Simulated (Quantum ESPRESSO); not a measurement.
# Core-hole calculation of the O K edge in LiCuO2 (Pnnm), part 3 of 4

What does one-electron theory with a core hole give for the O K edge of LiCuO2 (Pnnm)?

Quantum ESPRESSO 7.5; X-ray absorption near-edge structure, plane-wave PAW PBEsol+U, one-electron final states by a Lanczos continued fraction.

So far. Step 2 (Ground state of the crystal): The mesh shows a gap of 0.85 eV, so the hole is first treated in a charged cell, without the excited electron. Step 3 (Spectrum without a core hole, O atom 3): Main maxima below 24 eV (height): 0.4 eV (3.25), 10.4 eV (2.45), 11.6 eV (2.05), 16.8 eV (1.05), 19.5 eV (0.70) and 23.9 eV (0.71). A K edge sees empty p states; the first features are O p mixed into the empty d states of the Cu neighbours, and the broad ones above probably into the cations' higher empty bands.

**8. Spectrum with FCH, O atom 3**

The Lanczos recursion gives the spectrum without computing empty bands; each polarisation needs a run of its own on the full k mesh. xe0 is set between filled and empty states, and states below it are cut. The file of filecore holds the core orbital, taken from the hole-free data set.

Contents of xspectra.in:

```
&input_xspectra
   calculation='xanes_dipole', edge='K'
   prefix='x', outdir='tmp', xiabs=3, xe0=5.7448
   xonly_plot=.false., x_save_file='xanes.sav'
   xniter=3000, xcheck_conv=20, xerror=0.005
   xcoordcrys=.false., xepsilon(1)=1, xepsilon(2)=0, xepsilon(3)=0
/
&plot
   xnepoint=413, xemin=-10, xemax=45, terminator=.true., cut_occ_states=.true.
   xgamma=0.4
/
&pseudos
   filecore='../O.wfc'
/
&cut_occ
   cut_desmooth=0.1, cut_stepl=0.05, cut_stepu=0.05, cut_ierror=1e-5
/
5 5 5 0 0 0
```

xspectra_1.in, as its differences from xspectra.in of step 8:

```diff
@@ -5,3 +5,3 @@
    xniter=3000, xcheck_conv=20, xerror=0.005
-   xcoordcrys=.false., xepsilon(1)=1, xepsilon(2)=0, xepsilon(3)=0
+   xcoordcrys=.false., xepsilon(1)=0, xepsilon(2)=1, xepsilon(3)=0
 /
```

xspectra_2.in, as its differences from xspectra_1.in of step 8:

```diff
@@ -5,3 +5,3 @@
    xniter=3000, xcheck_conv=20, xerror=0.005
-   xcoordcrys=.false., xepsilon(1)=0, xepsilon(2)=1, xepsilon(3)=0
+   xcoordcrys=.false., xepsilon(1)=0, xepsilon(2)=0, xepsilon(3)=1
 /
```

On the command line:

```console
OMP_NUM_THREADS=1 mpirun --oversubscribe --bind-to none -np 4 xspectra.x -nk 4 -in xspectra.in > xspectra.out
```

What it wrote:

```text
     [... banner and references ...]
Reading input_file

     calculation: xanes_dipole

     xepsilon  [cartesian coordinates]:   1.000000   0.000000   0.000000

     xonly_plot: FALSE
        => complete calculation: Lanczos + spectrum plot

     filecore (core-wavefunction file): ../O.wfc

     main plot parameters:
        cut_occ_states: TRUE
        gamma_mode:  constant
        -> using xgamma [eV]:  0.40
        xemin [eV]: -10.00
        xemax [eV]:  45.00
        xnepoint:  413
        xe0 [eV]:   5.744800 (energy zero read in input file)

     WARNING: variable ef_r is obsolete

                      Reading SCF save directory: x.save

     tmp/x.save/

     Exchange-correlation= PBESOL
                           (   1   4  10   8   0   0   0)

     G-vector sticks info

                           Getting the Fermi energy

     From SCF save directory (spin polarized work):
        ehomo [eV]:    5.5705 (highest occupied level:max of up and down)
        elumo [eV]:    5.9190 (lowest occupied level:min of up and down)
        ef    [eV]:    5.5705

     -> ef (in eV) will be written in x_save_file

                           Energy zero of the spectrum

     -> ef will NOT be used as energy zero of the spectrum
       (because xe0 read in input file)

     G-vector sticks info

     bravais-lattice index     =            0
     lattice parameter (alat)  =      10.4169  a.u.
     unit-cell volume          =    1022.5284 (a.u.)^3
     number of atoms/cell      =           16
     number of atomic types    =            5
     number of electrons       =       104.00
     number of Kohn-Sham states=           64
     kinetic-energy cutoff     =      50.0000  Ry
     charge density cutoff     =     360.0000  Ry
     Exchange-correlation= PBESOL
                           (   1   4  10   8   0   0   0)
     Hubbard projectors: ortho-atomic
     Hubbard parameters of DFT+U (Dudarev formulation) in eV:
     U(Cu-3d) =  5.0000
     U(Cu2-3d) =  5.0000

     Internal variables: lda_plus_u =T, lda_plus_u_kind = 0

     Internal variables: orbital_resolved =F, hub_pot_fix =F, apply_U = F

     celldm(1)=  10.416854  celldm(2)=   0.000000  celldm(3)=   0.000000
     celldm(4)=   0.000000  celldm(5)=   0.000000  celldm(6)=   0.000000

     crystal axes: (cart. coord. in units of alat)
               a(1) = (   0.000000   0.000000   1.000000 )
               a(2) = (   0.934154   0.000000   0.500000 )
               a(3) = (   0.000000   0.968383   0.500000 )

     reciprocal axes: (cart. coord. in units 2 pi/alat)
               b(1) = ( -0.535244 -0.516325  1.000000 )
               b(2) = (  1.070488  0.000000  0.000000 )
               b(3) = (  0.000000  1.032649  0.000000 )

     PseudoPot. #1 for Cu:     Pseudo is Projector augmented-wave + core cor, Zval = 11.0

     PseudoPot. #2 for Cu:     Pseudo is Projector augmented-wave + core cor, Zval = 11.0

     ../pp/O.pbesol-n-kjpaw-1sch.UPF
     Pseudo is Projector augmented-wave + core cor, Zval =  7.0
     Shape of augmentation charge: PSQ
     Using radial grid of 1095 points,  4 beta functions with:
                l(1) =   0
                l(2) =   0
                l(3) =   1
                l(4) =   1
     Q(r) pseudized with 0 coefficients

     ../pp/O.pbesol-n-kjpaw.UPF
     Pseudo is Projector augmented-wave + core cor, Zval =  6.0
     Shape of augmentation charge: PSQ
     Using radial grid of 1095 points,  4 beta functions with:
                l(1) =   0
                l(2) =   0
                l(3) =   1
                l(4) =   1
     Q(r) pseudized with 0 coefficients

     PseudoPot. #5 for Li:     Pseudo is Projector augmented-wave, Zval =  3.0

     atomic species   valence    mass     pseudopotential
     Cu               11.00     1.00000     Cu( 1.00)
     Cu2              11.00     1.00000     Cu( 1.00)
     O0                7.00     1.00000     O ( 1.00)
     O                 6.00     1.00000     O ( 1.00)
     Li                3.00     1.00000     Li( 1.00)

     Starting magnetic structure
[...]
Tr[ns(  4)] (up, down, total) =   4.60797  4.60748  9.21545
     Atomic magnetic moment for atom   4 =   0.00049
     SPIN  1
     eigenvalues:
[...]
eigenvectors (columns):
[...]
occupation matrix ns (before diag.):
[...]
SPIN  2
     eigenvalues:
[...]
eigenvectors (columns):
[...]
occupation matrix ns (before diag.):
[...]
-0.000  0.165  0.875 -0.000 -0.000
      -0.005 -0.000 -0.000  0.996  0.007
       0.016 -0.000 -0.000  0.007  0.973

     Number of occupied Hubbard levels =   36.9248

     Atomic wfc used for Hubbard projectors are orthogonalized

     Starting wfcs are   88 atomic wfcs
     Checking if some PAW data can be deallocated...

               Reading core wavefunction file for the absorbing atom

     ../O.wfc successfully read

                              Attributing the PAW radii
                     for the absorbing atom [units: Bohr radius]

        PAW proj 1: r_paw(l= 0)= 1.95  (1.5*r_cut)
        PAW proj 2: r_paw(l= 0)= 1.95  (1.5*r_cut)
        PAW proj 3: r_paw(l= 1)= 2.03  (1.5*r_cut)
        PAW proj 4: r_paw(l= 1)= 2.03  (1.5*r_cut)

        NB: The calculation will not necessary use all these r_paw values.
            - For a edge in the electric-dipole approximation,
              only the r_paw(l=1) values are used.
            - For a K edge in the electric-quadrupole approximation,
              only the r_paw(l=2) values are used.

            - For a L2 or L3 edge in the electric-quadrupole approximation,

              all projectors (s, p and d) are used.

                          Starting XANES calculation
                     in the electric dipole approximation

     Method of calculation based on the Lanczos recursion algorithm
        - STEP 1: Construction of a kpoint-dependent Lanczos basis,
          in which the Hamiltonian is tridiagonal (each 'iter'
          corresponds to the calculation of one more Lanczos vector)
        - STEP 2: Calculation of the cross-section as a continued fraction
          averaged over the k-points.

     ... Begin STEP 1 ...

        Radial transition matrix element(s) used in the calculation of the
        initial vector of the Lanczos basis (|tilde{phi}_abs> normalized)
        | For PAW proj. (l=1) #1: radial matrix element =   0.159558625
        | For PAW proj. (l=1) #2: radial matrix element =   0.204266769

NB: the    63 k-point are not all listed below because npool=  4
        |-------------------------------------------------------------
        ! k-point #     1:  ( 0.0000,  0.0000,  0.0000),  0.0080,   1
        |-------------------------------------------------------------
 okvan= T
        |   Norm of the initial Lanczos vector: 0.11040289E+00
        |   Estimated error at iter     20:   1.00518830
        |   Estimated error at iter     40:   0.56692168
        |   Estimated error at iter     60:   0.46549948
        |   Estimated error at iter     80:   0.35145106
        |   Estimated error at iter    100:   0.20412235
[...]
!   => CONVERGED at iter    400 with error=  0.00422562
        |-------------------------------------------------------------
        ! k-point #     2:  ( 0.0000,  0.2065,  0.0000),  0.0080,   1
        |-------------------------------------------------------------
 okvan= T
        |   Norm of the initial Lanczos vector: 0.11039073E+00
[...]
!   => CONVERGED at iter    400 with error=  0.00390301
        |-------------------------------------------------------------
     [... 60 further k-points ...]
        ! k-point #    63:  ( 0.2141,  0.2065,  0.4000),  0.0080,   1
        |-------------------------------------------------------------
 okvan= T
        |   Norm of the initial Lanczos vector: 0.11038219E+00
[...]
|   Estimated error at iter    380:   0.00972430
        |   Estimated error at iter    400:   0.00705021
        |   Estimated error at iter    420:   0.00902589
        !   => CONVERGED at iter    440 with error=  0.00204155

     Results of STEP 1 successfully written in x_save_file
     x_save_file name:
     ->  xanes.sav
     x_save_file version:  2

     ... End STEP 1 ...

     ... Begin STEP 2 ...

     The spectrum is calculated using the following parameters:
        xe0 [eV]:    5.7448
        the occupied states are elimintate from the spectrum
        xemin [eV]: -10.00
        xemax [eV]:  45.00
        xnepoint:  413
        constant broadening parameter [eV]:    0.400
        Core level energy [eV]:  -543.1
         (from electron binding energy of neutral atoms in X-ray data booklet)

     Cross-section successfully written in xanes.dat

     ... End STEP 2 ...

                                END JOB XSpectra
```

It took 13 min on 4 MPI ranks of Arm Neoverse V1, shared host; peak memory 0.21 GiB.

The O K spectrum, O atom 3, full core hole (charged cell) (energy from the lowest empty level; intensity scaled to a mean of 1 over the first 20 eV; the points at xe0, where the cut of filled states can leave a spike, are interpolated; polarised curves are means over the symmetry-equivalent atoms):

| E (eV) | isotropic | ε ∥ x | ε ∥ y | ε ∥ z |
| --- | --- | --- | --- | --- |
| -2.00 | 0.08 | 0.08 | 0.06 | 0.10 |
| -1.25 | 0.15 | 0.16 | 0.10 | 0.19 |
| -0.50 | 0.50 | 0.56 | 0.35 | 0.58 |
| 0.25 | 1.72 | 1.75 | 1.09 | 2.31 |
| 1.00 | 0.87 | 0.56 | 0.40 | 1.64 |
| 1.75 | 0.24 | 0.18 | 0.14 | 0.39 |
| 2.50 | 0.13 | 0.11 | 0.08 | 0.18 |
| 3.25 | 0.10 | 0.09 | 0.08 | 0.13 |
| 4.00 | 0.10 | 0.10 | 0.09 | 0.12 |
| 4.75 | 0.13 | 0.13 | 0.12 | 0.15 |
| 5.50 | 0.23 | 0.23 | 0.22 | 0.25 |
| 6.25 | 0.46 | 0.45 | 0.43 | 0.50 |
| 7.00 | 0.94 | 1.01 | 0.88 | 0.92 |
| 7.75 | 1.52 | 1.71 | 1.46 | 1.40 |
| 8.50 | 2.03 | 2.40 | 1.96 | 1.71 |
| 9.25 | 2.06 | 2.38 | 1.93 | 1.86 |
| 10.00 | 2.25 | 2.47 | 2.10 | 2.19 |
| 10.75 | 2.68 | 2.06 | 3.99 | 2.00 |
| 11.50 | 1.84 | 1.33 | 1.72 | 2.46 |
| 12.25 | 1.78 | 1.47 | 1.05 | 2.82 |
| 13.00 | 1.24 | 1.04 | 0.83 | 1.84 |
| 13.75 | 0.94 | 0.96 | 0.61 | 1.24 |
| 14.50 | 0.72 | 0.79 | 0.53 | 0.83 |
| 15.25 | 0.68 | 0.68 | 0.59 | 0.76 |
| 16.00 | 0.84 | 0.72 | 0.90 | 0.92 |
| 16.75 | 0.95 | 0.70 | 1.28 | 0.87 |
| 17.50 | 0.89 | 0.64 | 1.11 | 0.92 |
| 18.25 | 0.59 | 0.62 | 0.56 | 0.60 |
| 19.00 | 0.51 | 0.68 | 0.33 | 0.52 |
| 19.75 | 0.73 | 0.96 | 0.34 | 0.89 |
| 20.50 | 0.69 | 0.87 | 0.32 | 0.88 |
| 21.25 | 0.60 | 0.77 | 0.33 | 0.68 |
| 22.00 | 0.46 | 0.54 | 0.41 | 0.41 |
| 22.75 | 0.45 | 0.48 | 0.49 | 0.37 |
| 23.50 | 0.61 | 0.70 | 0.54 | 0.59 |
| 24.25 | 0.86 | 1.04 | 0.76 | 0.79 |
| 25.00 | 0.77 | 0.79 | 0.80 | 0.72 |
| 25.75 | 0.76 | 0.80 | 0.79 | 0.70 |
| 26.50 | 0.72 | 0.83 | 0.77 | 0.56 |
| 27.25 | 0.66 | 0.78 | 0.75 | 0.45 |
| 28.00 | 0.71 | 0.81 | 0.86 | 0.46 |
| 28.75 | 0.85 | 0.83 | 1.20 | 0.52 |
| 29.50 | 1.01 | 0.92 | 1.53 | 0.59 |
| 30.25 | 0.89 | 0.89 | 1.15 | 0.63 |
| 31.00 | 0.85 | 0.81 | 1.11 | 0.64 |
| 31.75 | 0.88 | 0.91 | 1.05 | 0.67 |

Main maxima below 24 eV (height): 0.4 eV (1.82), 8.9 eV (2.15), 10.7 eV (2.70), 12.0 eV (1.86), 16.9 eV (0.96) and 19.9 eV (0.74). 

The hole costs E(hole) − E(ground) = 528.42 eV, and the lowest empty level of the hole cell lies at 5.92 eV, which puts the zero at 534.34 eV. One term is added: -8.91 eV, since the hole is spin-paired here and a spin-polarised one costs that much less in the free atom (computed apart). The photon energy is then 525.43 eV. The functional and the charged cell's background leave an error in such absolute values: in the free atom PBEsol prices this hole 2.1 eV below PBE (computed apart), and PBE is itself good to a few eV.

**9. Another broadening**

The final state's lifetime shortens with energy, so measured features broaden above the edge; the saved Lanczos coefficients are redrawn with a width that grows.

Contents of xspectra_plot.in:

```
&input_xspectra
   calculation='xanes_dipole', edge='K'
   prefix='x', outdir='tmp', xiabs=3, xe0=5.7448
   xonly_plot=.true., x_save_file='xanes.sav'
   xniter=3000, xcheck_conv=20, xerror=0.005
   xcoordcrys=.false., xepsilon(1)=1, xepsilon(2)=0, xepsilon(3)=0
/
&plot
   xnepoint=413, xemin=-10, xemax=45, terminator=.true., cut_occ_states=.true.
   gamma_mode='variable', gamma_energy(1)=4, gamma_energy(2)=25, gamma_value(1)=0.3, gamma_value(2)=2.5
/
&pseudos
   filecore='../O.wfc'
/
&cut_occ
   cut_desmooth=0.1, cut_stepl=0.05, cut_stepu=0.05, cut_ierror=1e-5
/
5 5 5 0 0 0
```

On the command line:

```console
OMP_NUM_THREADS=1 xspectra.x -in xspectra_plot.in > xspectra_plot.out
```

What it wrote:

```text
     [... banner and references ...]
Reading input_file
     -------------------------------------------------------------------------

     calculation: xanes_dipole

     xonly_plot: TRUE
        => only the spectrum plot

     main plot parameters:
        cut_occ_states: TRUE
        gamma_mode:  variable
        -> first, constant up to point ( 4.00, 0.30) [eV]
        -> then, linear up to point (25.00, 2.50) [eV]
        -> finally, constant up to xemax
        xemin [eV]: -10.00
        xemax [eV]:  45.00
        xnepoint:  413
[...]
xemin [eV]: -10.00
        xemax [eV]:  45.00
        xnepoint:  413
        energy-dependent broadening parameter:
         -> first, constant up to point ( 4.00, 0.30) [eV]
         -> then, linear up to point (25.00, 2.50) [eV]
         -> finally, constant up to xemax
        Core level energy [eV]:  -543.1
         (from electron binding energy of neutral atoms in X-ray data booklet)

     Cross-section successfully written in xanes.dat

     -------------------------------------------------------------------------
                                END JOB XSpectra
     -------------------------------------------------------------------------
[key lines of the parts left out:]
Fermi level [eV]:   5.5705
```

It took 10 s on 1 MPI rank; peak memory 0.05 GiB.

With a Lorentzian half width 0.3 eV up to 4 eV, rising linearly to 2.5 eV at 25 eV, the maxima are 0.4 eV (2.23) and 10.4 eV (2.13).

**10. Supercell with XCH, O atom 3**

The holes are 5.5 Å apart. The excited electron is kept in the cell, where it fills the lowest empty states and screens the hole.

Changed against the first core-hole run: core hole to XCH.

Contents of scf.in:

```
&control
   calculation='scf', prefix='x', pseudo_dir='../pp', outdir='tmp', tprnfor=.true.
/
&system
   ibrav=0, nat=16, ntyp=5, nbnd=65
   ecutwfc=50, ecutrho=360
   occupations='smearing', smearing='gaussian', degauss=0.003
   nspin=2
   starting_magnetization(1)=0.10
   starting_magnetization(2)=-0.10
/
&electrons
   conv_thr=1.6e-07, electron_maxstep=120
   mixing_beta=0.3, mixing_mode='local-TF'
/
ATOMIC_SPECIES
Cu 1.0 Cu.pbesol-dn-kjpaw.UPF
Cu2 1.0 Cu.pbesol-dn-kjpaw.UPF
O0 1.0 O.pbesol-n-kjpaw-1sch.UPF
O 1.0 O.pbesol-n-kjpaw.UPF
Li 1.0 Li.pbesol-sl-kjpaw.UPF
CELL_PARAMETERS angstrom
  0.00000000 0.00000000 5.51236200
  5.14939400 0.00000000 2.75618100
  0.00000000 5.33807800 2.75618100
ATOMIC_POSITIONS crystal
Cu   0.50000000 0.50000000 0.50000000
Cu   0.00000000 0.50000000 0.50000000
Cu2  0.25000000 0.00000000 0.00000000
Cu2  0.75000000 0.00000000 0.00000000
O0   0.91999200 0.30360100 0.35641500
O    0.41999200 0.30360100 0.35641500
O    0.52640700 0.80360100 0.14358500
O    0.02640700 0.80360100 0.14358500
O    0.58000800 0.69639900 0.64358500
O    0.08000800 0.69639900 0.64358500
O    0.47359300 0.19639900 0.85641500
O    0.97359300 0.19639900 0.85641500
Li   0.00000000 0.50000000 0.00000000
Li   0.50000000 0.50000000 0.00000000
Li   0.75000000 0.00000000 0.50000000
Li   0.25000000 0.00000000 0.50000000
K_POINTS automatic
4 4 4 0 0 0
HUBBARD (ortho-atomic)
U Cu-3d 5
U Cu2-3d 5
```

On the command line:

```console
OMP_NUM_THREADS=1 mpirun --oversubscribe --bind-to none -np 4 pw.x -nk 4 -in scf.in > scf.out
```

What it wrote:

```text
     [... banner and references ...]
[banner, memory and clock lines left out]
using ibrav=0 with symmetry is DISCOURAGED, use correct ibrav instead

     G-vector sticks info

     bravais-lattice index     =            0
     lattice parameter (alat)  =      10.4169  a.u.
     unit-cell volume          =    1022.5284 (a.u.)^3
     number of atoms/cell      =           16
     number of atomic types    =            5
     number of electrons       =       105.00
     number of Kohn-Sham states=           65
     kinetic-energy cutoff     =      50.0000  Ry
     charge density cutoff     =     360.0000  Ry
     scf convergence threshold =      1.6E-07
     mixing beta               =       0.3000
     number of iterations used =            8  local-TF  mixing
     Exchange-correlation= SLA  PW   PSX  PSC
                           (   1   4  10   8   0   0   0)
     Hubbard projectors: ortho-atomic
     Hubbard parameters of DFT+U (Dudarev formulation) in eV:
     U(Cu-3d) =  5.0000
     U(Cu2-3d) =  5.0000

     Internal variables: lda_plus_u =T, lda_plus_u_kind = 0

     Internal variables: orbital_resolved =F, hub_pot_fix =F, apply_U = F

     celldm(1)=  10.416854  celldm(2)=   0.000000  celldm(3)=   0.000000
     celldm(4)=   0.000000  celldm(5)=   0.000000  celldm(6)=   0.000000

     crystal axes: (cart. coord. in units of alat)
               a(1) = (   0.000000   0.000000   1.000000 )
               a(2) = (   0.934154   0.000000   0.500000 )
               a(3) = (   0.000000   0.968383   0.500000 )

     reciprocal axes: (cart. coord. in units 2 pi/alat)
[...]
k = 0.0000 0.0000 0.0000 (  6137 PWs)   bands (ev):

   -37.4681 -37.2578 -37.2331 -36.9599 -15.0391 -12.1245 -11.2908 -11.0467
   -11.0078 -10.8729 -10.7315 -10.6121  -1.7241  -1.6070  -0.7842  -0.7258
    -0.4730  -0.0766   0.2427   0.2547   0.4060   0.7051   1.0445   1.2690
[...]
5.0493   5.1307   5.2922   5.7522   6.2200   6.7679   6.8387   7.5165
    10.7392  13.5679  13.9543  14.0729  14.3003  14.9057  14.9090  16.0773
    16.4157

     [... bands of 47 further k-points ...]

     the Fermi energy is     6.3645 ev

!    total energy              =   -1240.83983993 Ry
     total all-electron energy =    -14449.526097 Ry
     estimated scf accuracy    <       0.00000013 Ry
     smearing contrib. (-TS)   =      -0.00010064 Ry
     internal energy E=F+TS    =   -1240.83973929 Ry

     The total energy is F=E-TS. E is the sum of the following terms:
     one-electron contribution =    -315.73047025 Ry
     hartree contribution      =     248.69806253 Ry
     xc contribution           =    -251.03209179 Ry
     ewald contribution        =    -504.62351710 Ry
     Hubbard energy            =       0.34690729 Ry
     one-center paw contrib.   =    -418.49862997 Ry

     total magnetization       =     1.00 Bohr mag/cell
     absolute magnetization    =     1.17 Bohr mag/cell

     convergence has been achieved in  18 iterations

     Forces acting on atoms (cartesian axes, Ry/au):

     atom    1 type  1   force =     0.03482729    0.02546883   -0.04891283
     atom    2 type  1   force =     0.03482729    0.02546883    0.04891283
     atom    3 type  2   force =    -0.02062902   -0.02412903    0.00000000
[...]
atom   15 type  5   force =    -0.01069492    0.00408882   -0.01488836
     atom   16 type  5   force =    -0.01069492    0.00408882    0.01488836

     Total force =     0.124512     Total SCF correction =     0.000742

     XML data file, charge density, pseudopotentials, collected wavefunctions
```

The job ended after 5.3 min (4 MPI ranks; peak memory 0.39 GiB; 21 min of CPU time).

Energy with the hole: -196595.818 eV, cores included.

**11. Excitation energy, O atom 3**

With the excited electron kept in the cell the system stays neutral, and the energy difference is an excitation energy by itself. In a small cell that electron takes up a good share of the lowest empty band, or all of one, which shifts the value from the true onset.

The total-energy difference is 534.51 eV. With the free-atom term of -8.91 eV for this edge, the photon energy is 525.60 eV.

(Continued in part 4 of 4.)

[Banner, clock and machine lines of the logs are left out without a mark of their own.]

[Logs are printed without paths, hosts, clocks, repeated set-up lines and the standing remarks that a program may print on its own settings, such as how far it seeks lower states.]

[Hosts, paths, dates, database ids (printed as entryN), source tags and the programs' standing remarks are cut or masked in the printed files.]

[Lists of maxima count a maximum above −3 eV only where it reaches 4 % of the highest in the window and stands out from its surroundings by 2 % of it (1.5 % where it reaches 55 %); shoulders and weaker maxima are passed over, and of the rest the first, up to two pre-edge ones and the few strongest are named.]
